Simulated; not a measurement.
**Debugging a many-body input for CsSnBr3 (Pm-3m)**

A first try at the G0W0 gap of CsSnBr3 (Pm-3m), what the program said, and an input that works.

Main program and level: unnamed code; G0W0 on PBE, plane waves, PAW.

### Step 1. Set-up

It takes space group Pm-3m (No. 221, cubic). Conventional cell: a = 5.796 Å, b = 5.796 Å, c = 5.796 Å, α = 90.00°, β = 90.00°, γ = 90.00°. Cs has 12 Br at 4.10 Å nearest. Nearest to Sn lie 6 Br at 2.90 Å. Nearest to Br lie 2 Sn at 2.90 Å and 4 Cs at 4.10 Å. Farther neighbours and most contacts between anions are not listed.

Coordinates:

```cif
data_structure
_symmetry_space_group_name_H-M 'Pm-3m'
_symmetry_Int_Tables_number 221
_cell_length_a 5.7956
_cell_length_b 5.7956
_cell_length_c 5.7956
_cell_angle_alpha 90.000
_cell_angle_beta 90.000
_cell_angle_gamma 90.000
_cell_volume 194.67
loop_
_atom_site_label
_atom_site_type_symbol
_atom_site_symmetry_multiplicity
_atom_site_Wyckoff_symbol
_atom_site_fract_x
_atom_site_fract_y
_atom_site_fract_z
_atom_site_occupancy
Cs1 Cs 1 a 0.00000 0.00000 0.00000 1
Sn1 Sn 1 b 0.50000 0.50000 0.50000 1
Br1 Br 3 c 0.50000 0.00000 0.50000 1
```

Geometry: measured lattice cell, ions relaxed with PBE; the structure entry is the Materials Project's. The runs that relaxed it are not among those shown. Spin-orbit coupling is left out unless a step names it. The default PAW set here is soft_2. Its files were made with PBE.

### Step 2. First try

input.yaml

```yaml
crystal:
  lattice:
    - [5.7956, 0.0, 0.0]
    - [0.0, 5.7956, 0.0]
    - [0.0, 0.0, 5.7956]
  atoms:
    - { symbol: Cs, position: [0.0, 0.0, 0.0] }
    - { symbol: Sn, position: [0.5, 0.5, 0.5] }
    - { symbol: Br, position: [0.5, 0.0, 0.5] }
    - { symbol: Br, position: [0.5, 0.5, 0.0] }
    - { symbol: Br, position: [0.0, 0.5, 0.5] }
kpoints:
  mp_grid: { grid: [2, 2, 2] }
hamiltonian:
  xc: pbe
scf:
  occupations: { method: fixed }
gw:
  n_empty_bands: 4
  ecut_chi: 40
  qp_bands: [v2, c2]
  qp_kpoints: band_edges
  screening: { model: contour_deformation }
```

The run is started by

```
$ dft run input.yaml --threads 3 --pin off --max-ram 92160MiB --backend cuda --events-out ev --progress --plain --runs-dir out --devices 1 --max-vram 13GiB
```

Numbers of over 12 decimals in the logs are rounded to 6 here.

Output:

```text
GPUs: using 1 of 1 available (devices: 1).
Engine: dft, x86_64-unknown-linux-gnu
Pseudopotentials: kind: paw
Pseudopotential: Cs, paw, valence charge 9, recommended cutoff 420 eV (normal), Cs.paw
Pseudopotential: Sn, paw, valence charge 14, recommended cutoff 420 eV (normal), Sn.paw
Pseudopotential: Br, paw, valence charge 7, recommended cutoff 420 eV (normal), Br.paw
Functional definition: PBE
  parameter kappa = 0.804
  parameter beta = 0.066725
  exchange = pbe_x(kappa = kappa, mu = beta*pi^2/3)
  correlation = pbe_c(beta = beta)
concurrent solve slots: 2 of 3 are kept, ahead of what memory takes: no pass of the eigensolver takes more rounds on 2
device memory: the entry about to start is reckoned to put 1.3 GiB on a device that reports 46.9 GiB free (of which the cap on the GPU budget leaves the run 13.0 GiB)
GPU FFT provider: cuFFT
GPU libraries: cuBLAS 13.8.2, cuFFT 12.4.0, cuSOLVER 12.3.4
Crystal: 5 atoms, lattice volume = 194.668 Å³
Basis set: ecut = 420 eV, 3791 PW (Γ)
Bands: 27, of which v1, the nominal top of the filled ones, is band 22 counted from 1 (21 counted from 0)
Symmetry: 48 space group operations
Space group: Pm-3m (ITA 221), of the structure as read, at distance tolerance 5.8e-5 Å
k-points: 4 of 8
Non-local potential: Cs, projectors of the file, l = 0: 3, l = 1: 2, l = 2: 2, l = 3: 2
Non-local potential: Sn, projectors of the file, l = 0: 2, l = 1: 2, l = 2: 2, l = 3: 2
Non-local potential: Br, projectors of the file, l = 0: 2, l = 1: 2, l = 2: 2
PAW form: soft (Blöchl's): semilocal exchange-correlation on the pseudo side does not see the compensation charge
PAW one-centre angular grid: Cs, 194 points (default); XC on 64 Gauss nodes
PAW one-centre angular grid: Sn, 590 points (default); XC on 64 Gauss nodes
PAW one-centre angular grid: Br, 110 points (default); XC on 64 Gauss nodes
Initial density: superposition of atomic densities (neutral atoms: chi_scale 0, normalization atom), corrected by the library's trained network
Initial wavefunctions: pseudopotential atomic-orbital guess
GPU buffer pool allocated for 64000 grid points (all kernels)
GPU transforms: local potential and band sums: pruned to the plane-wave sphere, on 40×40×40
Functional: x = pbe(κ = 0.804, μ = 0.219515), c = pbe(β = 0.066725)
SCF iter   1: F=—  HF=-20049.863145 eV  |F-HF|=—  |Δ(HF+E_count)|=         —  Δρ=5.71e-3  dr2=8.92e-2  ethr=1.77e-3  ⟨swp⟩=5.8  Hψ=455  notcnv=0  defer=10
preconditioner: auto → Resta (q_TF=auto, 2.129 Å⁻¹)  ε∞=3.7  [insulator: Δε(μ)=0.397 eV  Ē_g=8.234 eV  n_scr=26 (ndim 8)  ℏωp=13.6 eV  f_vac=0.042  ε∞_Penn≈3.7]
SCF iter   2: F=—  HF=-20049.842819 eV  |F-HF|=—  |Δ(HF+E_count)|=   2.03e-2  Δρ=2.82e-3  dr2=2.12e-2  ethr=2.03e-4  ⟨swp⟩=2.0  Hψ=159  notcnv=0  defer=10
SCF iter   3: F=—  HF=-20049.837742 eV  |F-HF|=—  |Δ(HF+E_count)|=   5.08e-3  Δρ=4.61e-4  dr2=1.05e-3  ethr=4.82e-5  ⟨swp⟩=2.8  Hψ=156  notcnv=0  defer=10
SCF iter   4: F=—  HF=-20049.837603 eV  |F-HF|=—  |Δ(HF+E_count)|=   1.39e-4  Δρ=9.73e-5  dr2=5.26e-5  ethr=2.40e-6  ⟨swp⟩=2.2  Hψ=171  notcnv=0  defer=10
SCF iter   5: F=—  HF=-20049.837603 eV  |F-HF|=—  |Δ(HF+E_count)|=   6.66e-8  Δρ=4.39e-5  dr2=5.24e-6  ethr=1.20e-7  ⟨swp⟩=2.2  Hψ=196  notcnv=0  defer=10
SCF iter   6: F=—  HF=-20049.837603 eV  |F-HF|=—  |Δ(HF+E_count)|=   5.66e-7  Δρ=1.30e-5  dr2=4.43e-7  ethr=1.19e-8  ⟨swp⟩=2.0  Hψ=186  notcnv=0  defer=10
SCF iter   7: F=-20049.837603 eV  HF=-20049.837603 eV  |F-HF|=2.96e-8  |Δ(HF+E_count)|=   3.47e-7  Δρ=2.56e-6  dr2=1.59e-8  ethr=2.27e-10  ⟨swp⟩=11.2  Hψ=533  notcnv=0
SCF 1 converged in 7 iterations: F = -20049.837603 eV  dr2 = 1.59e-8
[...]
concurrent solve slots: 2 of 3 are kept, ahead of what memory takes: no pass of the eigensolver takes more rounds on 2
device memory: the entry about to start is reckoned to put 1.6 GiB on a device that reports 46.9 GiB free (of which the cap on the GPU budget leaves the run 13.0 GiB)
NSCF: frozen V_eff on 4 k-points
[...]
concurrent solve slots: 2 of 3 are kept, ahead of what memory takes: no pass of the eigensolver takes more rounds on 2
device memory: the entry about to start is reckoned to put 1.2 GiB on a device that reports 46.9 GiB free (of which the cap on the GPU budget leaves the run 13.0 GiB)
NSCF: frozen V_eff on 4 k-points
G₀W₀ screening: q 1/4
[... further progress lines ...]
SCF converged after 7 iterations
Free energy (F): -20049.837603 eV
Harris-Foulkes:  -20049.837603 eV  (|F-HF|=2.96e-8)
Internal energy: -20049.837603 eV  (E = F + TS)
E sigma→0 (E₀):  -20049.837603 eV
Fermi energy:    4.881106 eV
--- Per-component energies (eV) ---
  E_band       = -279.806151
  E_kinetic    = 730.079615
  E_local      = -2510.606337  (includes V_loc(G=0)·N_el)
  E_nonlocal   = 207.919071
  E_hartree    = 1114.528089
  E_xc         = -1353.476651
  E_vxc        = -536.232282  (∫ρ·V_xc dr)
  E_paw        = -15936.359741  (= ΣΔE_a)
  E_vpaw       = -400.022278  (= ΣTr[D̂ρ^β])
  E_aug_tail   = -0.000002  (compensation charges beyond the density's cutoff)
  E_ewald      = -2301.921647
  E_smearing   = -0.000000  (= −TS)
  E_closure    = -0.000000  (closes the sum)
  Σ components = -20049.837603   (vs F -20049.837603, Δ=0.00e0)
--- Band table (eV) ---
  k-point 0: bands = [... 18 lower, 1.7675, 1.9124, 1.9124, 1.9124, 7.0254, 8.0248, 8.0248, 8.6572, ... 1 higher]
  k-point 1: bands = [... 18 lower, 1.6229, 1.7838, 1.7838, 2.8263, 6.2247, 8.4903, 9.1115, 9.1119, ... 1 higher]
  k-point 2: bands = [... 18 lower, 1.4952, 1.4952, 2.2792, 3.8738, 5.7541, 5.7541, 8.7554, 9.1760, ... 1 higher]
  k-point 3: bands = [... 18 lower, 2.2925, 2.2925, 2.2925, 4.8811, 5.2056, 5.2056, 5.2056, 8.4997, ... 1 higher]
--- G₀W₀: contour deformation, 7 samples at zero and on the imaginary axis and 1 off it, 8 q-points, 4 empty bands' worth ---
  eigenvalues of the whole cell's RPA ε∞ on this k-mesh (on a slab, of 1 + 4πα/V) = 360.6428, 360.6428, 360.6428; static W/v taken at q = 0 is 0.002773
  bands read: the sum over 26 bands ends inside a degenerate multiplet in 1 slot, whose members it reads at an even weight; the widest, k=0: bands 26 to 28 (counted from 1) at 1/3 each
  gw.qp_kpoints: band_edges: 4 of 4 stored k-points solved, in 1 pass; an edge of the gap read off the rows below is read off those points alone
  `?` marks the rows in doubt; gw_qp.tsv's column doubts and the gw_qp event give each row's grounds
    ik  band        ε_KS         Σx   Σc(E_QP)       V_xc       Z   E_QP_lin       E_QP  E_QP is
     0    21      1.9124   -19.3392     3.3481   -15.4905  0.7310     1.4028     1.4118  root
     0    22      1.9124   -19.3392     3.3481   -15.4905  0.7310     1.4028     1.4118  root
     0    23      7.0254    -3.7686    -2.4012    -7.4034  0.8221     8.3840     8.2589  root ?
     0    24      8.0248    -3.4420    -2.4140    -7.1571  0.8246     9.4892     9.3260  root ?
     1    21      1.7838   -19.0169     3.3929   -15.0877  0.7270     1.2311     1.2475  root
     1    22      2.8263   -19.2334     2.8596   -16.5144  0.7447     2.9661     2.9669  root
     1    23      6.2247    -8.6428    -2.3821   -12.9756  0.7680     8.0931     8.1754  root
     1    24      8.4903    -4.7924    -2.0646    -8.6941  0.8211    10.1496    10.3274  root ?
     2    21      2.2792   -19.6142     3.3079   -15.7811  0.7409     1.7400     1.7541  root
     2    22      3.8738   -18.9986     2.5869   -16.8577  0.7624     4.3138     4.3198  root
     2    23      5.7541    -8.3091    -2.2480   -12.4710  0.7750     7.5527     7.6679  root ?
     2    24      5.7541    -8.3091    -2.2480   -12.4710  0.7750     7.5527     7.6679  root ?
     3    21      2.2925   -19.6624     3.3135   -15.8267  0.7412     1.7565     1.7703  root
     3    22      4.8811   -19.0605     2.4058   -17.3847  0.7700     5.5756     5.6112  root
     3    23      5.2056    -7.5740    -2.1714   -11.6230  0.7803     6.9386     7.0833  root ?
     3    24      5.2056    -7.5740    -2.1714   -11.6230  0.7803     6.9386     7.0833  root ?
```

Elapsed: 4.5 s, on 1 × NVIDIA H100 80GB HBM3 (shared by 6 runs) with 3 threads of AMD EPYC 7R13 (Zen 3), shared host; peak memory 1 GiB.

**What went wrong?**

The run ended normally, though the input holds a fault or crude settings.

The fault: four empty bands in G0W0. The sums over empty states are cut off almost at the gap, so screening and correlation are far from complete.

It printed a gap of 1.47 eV, which is an artefact of the settings.

### Step 3. A better input

Now the one-shot GW correction: screening in the RPA, then the self-energy of the levels asked for.

input.yaml, as its differences from that of step 2:

```diff
@@ -12,3 +12,3 @@
 kpoints:
-  mp_grid: { grid: [2, 2, 2] }
+  mp_grid: { grid: [4, 4, 4] }
 hamiltonian:
@@ -18,4 +18,4 @@
 gw:
-  n_empty_bands: 4
-  ecut_chi: 40
+  n_empty_bands: 455
+  ecut_chi: 102
   qp_bands: [v2, c2]
```

Output:

```text
GPUs: using 1 of 1 available (devices: 1).
[...]
GPU FFT provider: cuFFT
GPU libraries: cuBLAS 13.8.2, cuFFT 12.4.0, cuSOLVER 12.3.4
Crystal: 5 atoms, lattice volume = 194.668 Å³
Basis set: ecut = 420 eV, 3791 PW (Γ)
Bands: 27, of which v1, the nominal top of the filled ones, is band 22 counted from 1 (21 counted from 0)
Symmetry: 48 space group operations
[...]
k-points: 10 of 64
[...]
GPU buffer pool allocated for 64000 grid points (all kernels)
[...]
SCF iter   1: F=—  HF=-20050.650243 eV  |F-HF|=—  |Δ(HF+E_count)|=         —  Δρ=1.40e-3  dr2=8.48e-3  ethr=1.77e-3  ⟨swp⟩=5.0  Hψ=1190  notcnv=0  defer=25
[...]
SCF iter   6: F=-20050.647424 eV  HF=-20050.647424 eV  |F-HF|=7.51e-8  |Δ(HF+E_count)|=   7.20e-7  Δρ=4.92e-6  dr2=7.06e-8  ethr=2.27e-10  ⟨swp⟩=10.7  Hψ=1500  notcnv=0
SCF 1 converged in 6 iterations: F = -20050.647424 eV  dr2 = 7.06e-8
[...]
0    21      1.8455   -19.3107     2.7581   -15.5137  0.6828     0.9688     0.8066  root ?
     0    22      1.8455   -19.3107     2.7581   -15.5137  0.6828     0.9688     0.8066  root ?
     0    23      7.0005    -3.8367    -3.4590    -7.3908  0.7584     7.0964     7.0956  root
     0    24      7.9973    -3.4851    -3.4668    -7.1545  0.7571     8.2045     8.1999  root
     8    21      2.2144   -19.6018     2.7134   -15.8231  0.6879     1.3185     1.1491  root ?
     8    22      4.0552   -17.5716     0.7044   -16.5206  0.7118     3.6904     3.7086  root
     8    23      5.5521    -8.5143    -3.4492   -12.1430  0.7210     5.7350     5.7316  root
     8    24      5.5521    -8.5143    -3.4492   -12.1430  0.7210     5.7350     5.7316  root
     9    21      2.2209   -19.6219     2.7114   -15.8456  0.6880     1.3257     1.1560  root ?
     9    22      4.8930   -18.0466     0.3631   -17.3975  0.7172     4.5970     4.6069  root
     9    23      5.2701    -8.0590    -3.4140   -11.6373  0.7249     5.4371     5.4344  root
     9    24      5.2701    -8.0590    -3.4140   -11.6373  0.7249     5.4371     5.4344  root
[key lines of the parts left out:]
SCF converged after 6 iterations
Free energy (F): -20050.647424 eV
Fermi energy:    4.892954 eV
```

It took 16 s on 1 × NVIDIA H100 80GB HBM3 (shared by 6 runs) with 3 threads; peak memory 1.9 GiB; 19 s of CPU time.

Numbers from this step:

```
bands summed                                 : 477
RPA ε∞ on this mesh (eigenvalues)            : 45.45, 45.45, 45.45
plane waves in the screening matrix          : 461
q-points in the mesh                         : 64
G0W0 gap on the mesh                         : 0.8275 eV
k of the valence top                         : -0.5, -0.5, -0.5
k of the conduction bottom                   : -0.5, -0.5, -0.5
starting gap on the mesh                     : 0.3772 eV
Z at the valence top                         : 0.7172
Z at the conduction bottom                   : 0.7249
least direct G0W0 gap on the computed points : 0.8275 eV
```

The gap on the mesh goes from 0.38 eV to 0.83 eV, a correction of +0.45 eV. Between the two edge states, bare exchange in place of the xc potential would open the gap by 4.23 eV, and correlation takes back 3.78 eV.

### Step 4. Outcome

```
first try  : converged after 4.5 s
better run : G0W0 gap on the mesh 0.83 eV (4×4×4 mesh, 455 empty bands, screening to 102 eV)
```

**Reading.** The second run differs in: mesh, empty bands and screening cutoff (eV). Bands and cutoff are finite, so the gap is not at the basis limit. The miss can reach some tenths of an eV and take either sign; the mesh is an error of its own. The 4×4×4 mesh is coarse for this cell (its supercell is 23 Å along the shortest edge). The RPA ε∞ on it, from the PBE start, is 45.45; such meshes misread the long-range screening, most where the gap is narrow. This is the ideal cubic cell; many perovskites, halides above all, are cubic only on average, and local tilts or off-centring can widen the gap. The RPA ε∞ on this mesh reaches over 25; with a narrow direct gap a coarse mesh can overstate it, and the correction is then too small. The many-body steps are scalar-relativistic: spin-orbit coupling is not in them.

[Paths, hosts, dates, memory and timing lines, banners, echoed tables and standing remarks are left out of the program output.]

[Logs are printed without paths, hosts, clocks, repeated set-up lines and the standing remarks that a program may print on its own settings, such as how far it seeks lower states.]

[Runs of the session that timed out or met a known fault of the program may be left out.]

[Cells called generated may have been cut or substituted from an entry of the Crystallography Open Database or the Materials Project.]

[Hosts, paths, dates, database ids (printed as entryN), source tags and the programs' standing remarks are cut or masked in the printed files.]
